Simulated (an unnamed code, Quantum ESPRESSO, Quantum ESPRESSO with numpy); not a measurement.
# Rb2Te: band edges in two programs, part 2 of 4

How far can the band-edge numbers of Rb2Te be trusted? Compute them twice, with different programs.

Quantum ESPRESSO 7.5 and the unnamed code; DFT LDA, scalar-relativistic, plane waves, GBRV ultrasoft pseudopotentials (the session's first sound run).

So far, gap on the ground-state mesh (eV): step 2 (ground state, Quantum ESPRESSO) 1.81.

**3. Bands over the whole zone, Quantum ESPRESSO**

Transport needs the bands over the whole zone. They are solved at fixed density on 12×12×12 points, with empty bands.

Contents of nscf.in:

```
 &control
  verbosity = 'high'
    calculation='nscf',
    prefix='x',
    outdir='./tmp',
    pseudo_dir='./pseudo',
 /
 &system
  nbnd = 21
    ibrav=0,
    nat=3,
    ntyp=2,
    ecutwfc=40.0,
    ecutrho=240.0,
    occupations='fixed',
 /
 &electrons
  diago_full_acc = .true.
  diago_thr_init = 1.0d-9
    conv_thr=1.0d-12,
    mixing_beta=0.7,
    electron_maxstep=100,
 /
ATOMIC_SPECIES
 Rb     85.4678  Rb.upf
 Te    127.6000  Te.upf
CELL_PARAMETERS angstrom
     0.000000000    4.130512670    4.130512670
     4.130512670    0.000000000    4.130512670
     4.130512670    4.130512670    0.000000000
ATOMIC_POSITIONS crystal
 Rb     0.250000000   0.250000000   0.250000000
 Rb     0.750000000   0.750000000   0.750000000
 Te     0.000000000   0.000000000   0.000000000
K_POINTS automatic
 12 12 12 0 0 0
```

Command:

```
OMP_NUM_THREADS=1 mpirun -n 4 pw.x -nk 4 -in nscf.in > nscf.out
```

Output:

```text
[banner, memory and clock lines left out]
Program PWSCF v.7.5

     Atomic positions and unit cell read from directory:
     ./tmp/x.save/

     Message from routine setup:
     using ibrav=0 with symmetry is DISCOURAGED, use correct ibrav instead

     G-vector sticks info

     bravais-lattice index     =            0
     lattice parameter (alat)  =      11.0387  a.u.
     unit-cell volume          =     951.1269 (a.u.)^3
     number of atoms/cell      =            3
     number of atomic types    =            2
     number of electrons       =        24.00
     number of Kohn-Sham states=           21
     kinetic-energy cutoff     =      40.0000  Ry
     charge density cutoff     =     240.0000  Ry
     Exchange-correlation= SLA  PZ   NOGX NOGC
                           (   1   1   0   0   0   0   0)

     celldm(1)=  11.038697  celldm(2)=   0.000000  celldm(3)=   0.000000
     celldm(4)=   0.000000  celldm(5)=   0.000000  celldm(6)=   0.000000

     crystal axes: (cart. coord. in units of alat)
               a(1) = (   0.000000   0.707107   0.707107 )
               a(2) = (   0.707107   0.000000   0.707107 )
               a(3) = (   0.707107   0.707107   0.000000 )

     reciprocal axes: (cart. coord. in units 2 pi/alat)
               b(1) = ( -0.707107  0.707107  0.707107 )
               b(2) = (  0.707107 -0.707107  0.707107 )
               b(3) = (  0.707107  0.707107 -0.707107 )

     PseudoPot. # 1 for Rb read from file:
     ./pseudo/Rb.upf
     Pseudo is Ultrasoft + core correction, Zval =  9.0
     Using radial grid of  881 points,  6 beta functions with:
                l(1) =   0
                l(2) =   0
                l(3) =   1
                l(4) =   1
                l(5) =   2
                l(6) =   2
     Q(r) pseudized with  8 coefficients,  rinner =    1.900   1.900   1.900
                                                       1.900   1.900

     PseudoPot. # 2 for Te read from file:
     ./pseudo/Te.upf
     Pseudo is Ultrasoft + core correction, Zval =  6.0
     Using radial grid of  891 points,  5 beta functions with:
                l(1) =   0
                l(2) =   0
                l(3) =   1
                l(4) =   1
                l(5) =   2
     Q(r) pseudized with  6 coefficients,  rinner =    1.800   1.800   1.800
                                                       1.800   1.800

     atomic species   valence    mass     pseudopotential
     Rb                9.00    85.46780     Rb( 1.00)
     Te                6.00   127.60000     Te( 1.00)

     48 Sym. Ops., with inversion, found

   Cartesian axes

     site n.     atom                  positions (alat units)
         1        Rb     tau(   1) = (   0.3535534   0.3535534   0.3535534  )
         2        Rb     tau(   2) = (   1.0606602   1.0606602   1.0606602  )
         3        Te     tau(   3) = (   0.0000000   0.0000000   0.0000000  )

   Crystallographic axes

     site n.     atom                  positions (cryst. coord.)
         1        Rb     tau(   1) = (  0.2500000  0.2500000  0.2500000  )
         2        Rb     tau(   2) = (  0.7500000  0.7500000  0.7500000  )
         3        Te     tau(   3) = (  0.0000000  0.0000000  0.0000000  )

     number of k points=    72
                       cart. coord. in units 2pi/alat
        k(    1) = (   0.0000000   0.0000000   0.0000000), wk =   0.0011574
        k(    2) = (   0.0589256   0.0589256  -0.0589256), wk =   0.0092593
        k(    3) = (   0.1178511   0.1178511  -0.1178511), wk =   0.0092593
        k(    4) = (   0.1767767   0.1767767  -0.1767767), wk =   0.0092593
        k(    5) = (   0.2357023   0.2357023  -0.2357023), wk =   0.0092593
        k(    6) = (   0.2946278   0.2946278  -0.2946278), wk =   0.0092593
        [...]

                       cryst. coord.
        k(    1) = (   0.0000000   0.0000000   0.0000000), wk =   0.0011574
        k(    2) = (   0.0000000   0.0000000   0.0833333), wk =   0.0092593
        k(    3) = (   0.0000000   0.0000000   0.1666667), wk =   0.0092593
        k(    4) = (   0.0000000   0.0000000   0.2500000), wk =   0.0092593
        k(    5) = (   0.0000000   0.0000000   0.3333333), wk =   0.0092593
        k(    6) = (  -0.0000000  -0.0000000   0.4166667), wk =   0.0092593
        [...]

     Dense  grid:    59679 G-vectors     FFT dimensions: (  60,  60,  60)

     Smooth grid:    32647 G-vectors     FFT dimensions: (  45,  45,  45)

     The potential is recalculated from file :
     ./tmp/x.save/charge-density

     negative rho (up, down):  1.261E-01 0.000E+00
     Starting wfcs are   24 randomized atomic wfcs

     Band Structure Calculation
     Davidson diagonalization with overlap

     Computing kpt #:     1  of    18 on this pool

     Computing kpt #:     2  of    18 on this pool

     Computing kpt #:     3  of    18 on this pool

     Computing kpt #:     4  of    18 on this pool

     Computing kpt #:     5  of    18 on this pool

     Computing kpt #:     6  of    18 on this pool

     Computing kpt #:     7  of    18 on this pool

     Computing kpt #:     8  of    18 on this pool

     Computing kpt #:     9  of    18 on this pool

     Computing kpt #:    10  of    18 on this pool

     Computing kpt #:    11  of    18 on this pool

     Computing kpt #:    12  of    18 on this pool

     Computing kpt #:    13  of    18 on this pool

     Computing kpt #:    14  of    18 on this pool

     Computing kpt #:    15  of    18 on this pool

     Computing kpt #:    16  of    18 on this pool

     Computing kpt #:    17  of    18 on this pool

     Computing kpt #:    18  of    18 on this pool

     ethr =  1.00E-09,  avg # of iterations = 36.7

     End of band structure calculation

          k = 0.0000 0.0000 0.0000 (  4015 PWs)   bands (ev):

   -23.5937 -23.5345  -7.8343  -7.8343  -7.8343  -7.5850  -7.5850  -7.5850
    -6.1014   2.3213   2.3213   2.3213   4.4497   6.8348   6.8348   9.1492
     9.1492   9.1492   9.5597   9.5597   9.5597

          k = 0.0589 0.0589-0.0589 (  4035 PWs)   bands (ev):

   -23.5926 -23.5355  -7.8333  -7.8308  -7.8308  -7.6065  -7.5900  -7.5900
    -6.0752   2.2634   2.3333   2.3333   4.6077   6.8504   6.8504   8.9047
     9.1685   9.1685   9.4237   9.5342   9.5342

          k = 0.1179 0.1179-0.1179 (  4047 PWs)   bands (ev):

   -23.5895 -23.5383  -7.8331  -7.8203  -7.8203  -7.6586  -7.6043  -7.6043
    -6.0077   2.1431   2.3665   2.3665   5.0073   6.8993   6.8993   8.4643
     9.0031   9.1708   9.1708   9.4991   9.4991

          k = 0.1768 0.1768-0.1768 (  4050 PWs)   bands (ev):

   -23.5847 -23.5429  -7.8440  -7.8032  -7.8032  -7.7109  -7.6266  -7.6266
    -5.9238   2.0367   2.4127   2.4127   5.5020   6.9844   6.9844   7.9999
     8.6171   9.0838   9.0838   9.4724   9.4724

     [... levels at further points cut ...]
          k =-0.7071 0.3536 0.0000 (  4056 PWs)   bands (ev):

   -23.5632 -23.5632  -8.1220  -7.9340  -7.7298  -7.7298  -7.5270  -7.5232
    -5.7204   2.1462   2.1462   2.6320   5.5982   7.1888   7.1888   8.0564
     8.6828   8.6828   9.5335   9.7384  10.8169

     highest occupied, lowest unoccupied level (ev):     2.6417    4.4497

     XML data file, pseudopotentials, collected wavefunctions
```

Numbers from this step:

```yaml
gap_on_the_band_mesh: 1.808 eV
```

**4. Effective masses, Quantum ESPRESSO**

Central differences along 13 directions give the curvature at each extremum. Two step lengths are used, which the caption names.

bands.in, as its differences from nscf.in of step 3:

```diff
@@ -2,3 +2,3 @@
   verbosity = 'high'
-    calculation='nscf',
+    calculation='bands',
     prefix='x',
@@ -34,3 +34,12 @@
  Te     0.000000000   0.000000000   0.000000000
-K_POINTS automatic
- 12 12 12 0 0 0
+K_POINTS crystal
+ 159
+   0.000000000  0.000000000  0.000000000 1
+   0.000000000  0.005259132  0.005259132 1
+   0.005259132  0.000000000  0.005259132 1
+   0.005259132  0.005259132  0.000000000 1
+   0.003718768  0.003718768  0.007437536 1
+  -0.003718768  0.003718768  0.000000000 1
+   0.003718768  0.007437536  0.003718768 1
+  -0.003718768  0.000000000  0.003718768 1
+      [... 151 more points cut here ...]
```

Command:

```
OMP_NUM_THREADS=1 mpirun -n 4 pw.x -nk 4 -in bands.in > bands.out
```

Output:

```text
[banner, memory and clock lines left out]
Program PWSCF v.7.5

     Atomic positions and unit cell read from directory:
     ./tmp/x.save/

     Message from routine setup:
     using ibrav=0 with symmetry is DISCOURAGED, use correct ibrav instead

     G-vector sticks info

     bravais-lattice index     =            0
     lattice parameter (alat)  =      11.0387  a.u.
     unit-cell volume          =     951.1269 (a.u.)^3
     number of atoms/cell      =            3
     number of atomic types    =            2
     number of electrons       =        24.00
     number of Kohn-Sham states=           21
     kinetic-energy cutoff     =      40.0000  Ry
     charge density cutoff     =     240.0000  Ry
     Exchange-correlation= SLA  PZ   NOGX NOGC
                           (   1   1   0   0   0   0   0)

     celldm(1)=  11.038697  celldm(2)=   0.000000  celldm(3)=   0.000000
     celldm(4)=   0.000000  celldm(5)=   0.000000  celldm(6)=   0.000000

     crystal axes: (cart. coord. in units of alat)
               a(1) = (   0.000000   0.707107   0.707107 )
               a(2) = (   0.707107   0.000000   0.707107 )
               a(3) = (   0.707107   0.707107   0.000000 )

     reciprocal axes: (cart. coord. in units 2 pi/alat)
               b(1) = ( -0.707107  0.707107  0.707107 )
               b(2) = (  0.707107 -0.707107  0.707107 )
               b(3) = (  0.707107  0.707107 -0.707107 )

     PseudoPot. # 1 for Rb read from file:
     ./pseudo/Rb.upf
     Pseudo is Ultrasoft + core correction, Zval =  9.0
     Using radial grid of  881 points,  6 beta functions with:
                l(1) =   0
                l(2) =   0
                l(3) =   1
                l(4) =   1
                l(5) =   2
                l(6) =   2
     Q(r) pseudized with  8 coefficients,  rinner =    1.900   1.900   1.900
                                                       1.900   1.900

     PseudoPot. # 2 for Te read from file:
     ./pseudo/Te.upf
     Pseudo is Ultrasoft + core correction, Zval =  6.0
     Using radial grid of  891 points,  5 beta functions with:
                l(1) =   0
                l(2) =   0
                l(3) =   1
                l(4) =   1
                l(5) =   2
     Q(r) pseudized with  6 coefficients,  rinner =    1.800   1.800   1.800
                                                       1.800   1.800

     atomic species   valence    mass     pseudopotential
     Rb                9.00    85.46780     Rb( 1.00)
     Te                6.00   127.60000     Te( 1.00)

     48 Sym. Ops., with inversion, found

   Cartesian axes

     site n.     atom                  positions (alat units)
         1        Rb     tau(   1) = (   0.3535534   0.3535534   0.3535534  )
         2        Rb     tau(   2) = (   1.0606602   1.0606602   1.0606602  )
         3        Te     tau(   3) = (   0.0000000   0.0000000   0.0000000  )

   Crystallographic axes

     site n.     atom                  positions (cryst. coord.)
         1        Rb     tau(   1) = (  0.2500000  0.2500000  0.2500000  )
         2        Rb     tau(   2) = (  0.7500000  0.7500000  0.7500000  )
         3        Te     tau(   3) = (  0.0000000  0.0000000  0.0000000  )

     number of k points=   159
                       cart. coord. in units 2pi/alat
        k(    1) = (   0.0000000   0.0000000   0.0000000), wk =   0.0125786
        k(    2) = (   0.0074375  -0.0000000   0.0000000), wk =   0.0125786
        k(    3) = (  -0.0000000   0.0074375   0.0000000), wk =   0.0125786
        k(    4) = (  -0.0000000  -0.0000000   0.0074375), wk =   0.0125786
        k(    5) = (   0.0052591   0.0052591   0.0000000), wk =   0.0125786
        k(    6) = (   0.0052591  -0.0052591   0.0000000), wk =   0.0125786
        [...]

                       cryst. coord.
        k(    1) = (   0.0000000   0.0000000   0.0000000), wk =   0.0125786
        k(    2) = (   0.0000000   0.0052591   0.0052591), wk =   0.0125786
        k(    3) = (   0.0052591   0.0000000   0.0052591), wk =   0.0125786
        k(    4) = (   0.0052591   0.0052591  -0.0000000), wk =   0.0125786
        k(    5) = (   0.0037188   0.0037188   0.0074375), wk =   0.0125786
        k(    6) = (  -0.0037188   0.0037188  -0.0000000), wk =   0.0125786
        [...]

     Dense  grid:    59679 G-vectors     FFT dimensions: (  60,  60,  60)

     Smooth grid:    32647 G-vectors     FFT dimensions: (  45,  45,  45)

     The potential is recalculated from file :
     ./tmp/x.save/charge-density

     negative rho (up, down):  1.261E-01 0.000E+00
     Starting wfcs are   24 randomized atomic wfcs

     Band Structure Calculation
     Davidson diagonalization with overlap

     Computing kpt #:     1  of    40 on this pool

     Computing kpt #:     2  of    40 on this pool

     Computing kpt #:     3  of    40 on this pool

     Computing kpt #:     4  of    40 on this pool

     Computing kpt #:     5  of    40 on this pool

     Computing kpt #:     6  of    40 on this pool

     Computing kpt #:     7  of    40 on this pool

     Computing kpt #:     8  of    40 on this pool

     Computing kpt #:     9  of    40 on this pool

     Computing kpt #:    10  of    40 on this pool

     Computing kpt #:    11  of    40 on this pool

     Computing kpt #:    12  of    40 on this pool

     Computing kpt #:    13  of    40 on this pool

     Computing kpt #:    14  of    40 on this pool

     Computing kpt #:    15  of    40 on this pool

     Computing kpt #:    16  of    40 on this pool

[...]
Computing kpt #:    33  of    40 on this pool

     Computing kpt #:    34  of    40 on this pool

     Computing kpt #:    35  of    40 on this pool

     Computing kpt #:    36  of    40 on this pool

     Computing kpt #:    37  of    40 on this pool

     Computing kpt #:    38  of    40 on this pool

     Computing kpt #:    39  of    40 on this pool

     Computing kpt #:    40  of    40 on this pool

     ethr =  1.00E-09,  avg # of iterations = 32.1

     End of band structure calculation

          k = 0.0000 0.0000 0.0000 (  4015 PWs)   bands (ev):

   -23.5937 -23.5345  -7.8343  -7.8343  -7.8343  -7.5850  -7.5850  -7.5850
    -6.1014   2.3213   2.3213   2.3213   4.4497   6.8348   6.8348   9.1492
     9.1492   9.1492   9.5597   9.5597   9.5597

          k = 0.0074-0.0000 0.0000 (  4015 PWs)   bands (ev):

   -23.5937 -23.5346  -7.8344  -7.8344  -7.8343  -7.5852  -7.5850  -7.5850
    -6.1013   2.3209   2.3214   2.3214   4.4506   6.8348   6.8350   9.1485
     9.1488   9.1488   9.5582   9.5600   9.5600

          k =-0.0000 0.0074 0.0000 (  4015 PWs)   bands (ev):

   -23.5937 -23.5346  -7.8344  -7.8344  -7.8343  -7.5852  -7.5850  -7.5850
    -6.1013   2.3209   2.3214   2.3214   4.4506   6.8348   6.8350   9.1485
     9.1488   9.1488   9.5582   9.5600   9.5600

          k =-0.0000-0.0000 0.0074 (  4015 PWs)   bands (ev):

   -23.5937 -23.5346  -7.8344  -7.8344  -7.8343  -7.5852  -7.5850  -7.5850
    -6.1013   2.3209   2.3214   2.3214   4.4506   6.8348   6.8350   9.1485
     9.1488   9.1488   9.5582   9.5600   9.5600

     [... levels at further points cut ...]
          k =-0.6642-0.0429-0.0429 (  4071 PWs)   bands (ev):

   -23.5728 -23.5535  -8.1395  -7.9043  -7.9031  -7.5461  -7.5451  -7.5118
    -5.7280   1.7178   2.6213   2.6368   5.4578   6.5488   7.9001   8.3474
     8.8422   8.9421   9.4005   9.4234   9.5932

     XML data file, pseudopotentials, collected wavefunctions
```

This step gave:

| Quantity | Value |
| --- | --- |
| gap | 1.808 eV |
| least direct gap at the extrema | 2.128 eV |

Principal masses from central differences at 0.008 and 0.03 1/Å; none where several bands meet, where no mass tensor could be fitted or where the gap at the point is too small for a parabola; 0.04 and 0.08 1/Å away from Γ, extrapolated to zero step, since the plane-wave count jumps with k. Band extrema:

```csv
band,point,k1,k2,k3,valleys in the zone,degeneracy,E - E_VBM (eV),direct gap there (eV),m1 (m_e),m2 (m_e),m3 (m_e),DOS mass of one valley (m_e),conductivity mass (m_e),non-parabolicity (1/eV)
conduction,Γ,0,0,0,1,1,1.808,2.128,0.277,0.277,0.277,0.277,0.277,-
conduction,X,0,0.5,0.5,3,1,2.792,2.792,0.621,1.54,1.54,1.14,1.03,-
valence,X,0,0.5,0.5,3,2,0,2.792,-,-,-,-,-,-
```

Cartesian directions of the cell. Directional masses, by row:

```csv
band,point,branch from the edge,offset from the edge (eV),m along 100 (m_e),m along 010 (m_e),m along 001 (m_e),m along 110 (m_e),m along 101 (m_e),m along 011 (m_e),m along 111 (m_e)
conduction,Γ,1,0,0.277,0.277,0.277,0.277,0.277,0.277,0.277
conduction,X,1,0,0.621,1.54,1.54,0.885,0.885,1.54,1.03
valence,X,1,0,2.93,22.8,22.8,5.19,5.19,7.64,4.97
valence,X,2,0,2.93,0.832,0.832,1.3,1.3,0.897,1.17
```

The refined gap is 1.808 eV, within a few meV of the value on the ground-state mesh. Spin–orbit coupling is left out, and with these heavy atoms it can move the edges and change the masses.

**5. Transport from the interpolated bands, Quantum ESPRESSO**

Boltzmann transport with one relaxation time: doping only moves the chemical potential, and τ drops out of the Seebeck and Hall coefficients.

This step: DFT LDA, scalar-relativistic, plane waves, GBRV ultrasoft pseudopotentials (Quantum ESPRESSO with numpy post-processing).

This step gave:

```yaml
hole_density_of_states_mass_at_300_k: 16.9 m_e, all valleys
electron_density_of_states_mass_at_300_k: 0.279 m_e, all valleys; rough where light
gap_used: 1.808 eV
```

Mean of the diagonal. Seebeck coefficient against n-type doping:

```csv
n-type doping (cm^-3),300 K (μV/K),600 K (μV/K),900 K (μV/K)
1.0e17,-527,-619,-673
1.0e18,-330,-421,-475
3.0e18,-240,-328,-382
1.0e19,-149,-230,-281
3.0e19,-85.3,-148,-194
1.0e20,-40.5,-79,-112
3.0e20,-20.5,-40.9,-61.7
1.0e21,-15.2,-32,-
```

Mean of the diagonal. Seebeck coefficient against p-type doping:

```csv
p-type doping (cm^-3),300 K (μV/K),600 K (μV/K),900 K (μV/K)
1.0e17,1014,1069,1043
1.0e18,816,870,894
3.0e18,721,776,800
1.0e19,617,672,696
3.0e19,523,577,602
1.0e20,419,473,498
3.0e20,324,379,403
1.0e21,221,275,299
```

Settings: bands on 12×12×12 points, 491 star functions (5 a point), sums on 77×77×77; no shift of the gap.

(Continued in part 3 of 4.)

[Launcher and loader lines and one remark on files are left out of these logs.]

[Logs are printed without paths, hosts, clocks, repeated set-up lines and the standing remarks that a program may print on its own settings, such as how far it seeks lower states.]

[Hosts, paths, dates, database ids (printed as entryN), source tags and the programs' standing remarks are cut or masked in the printed files.]
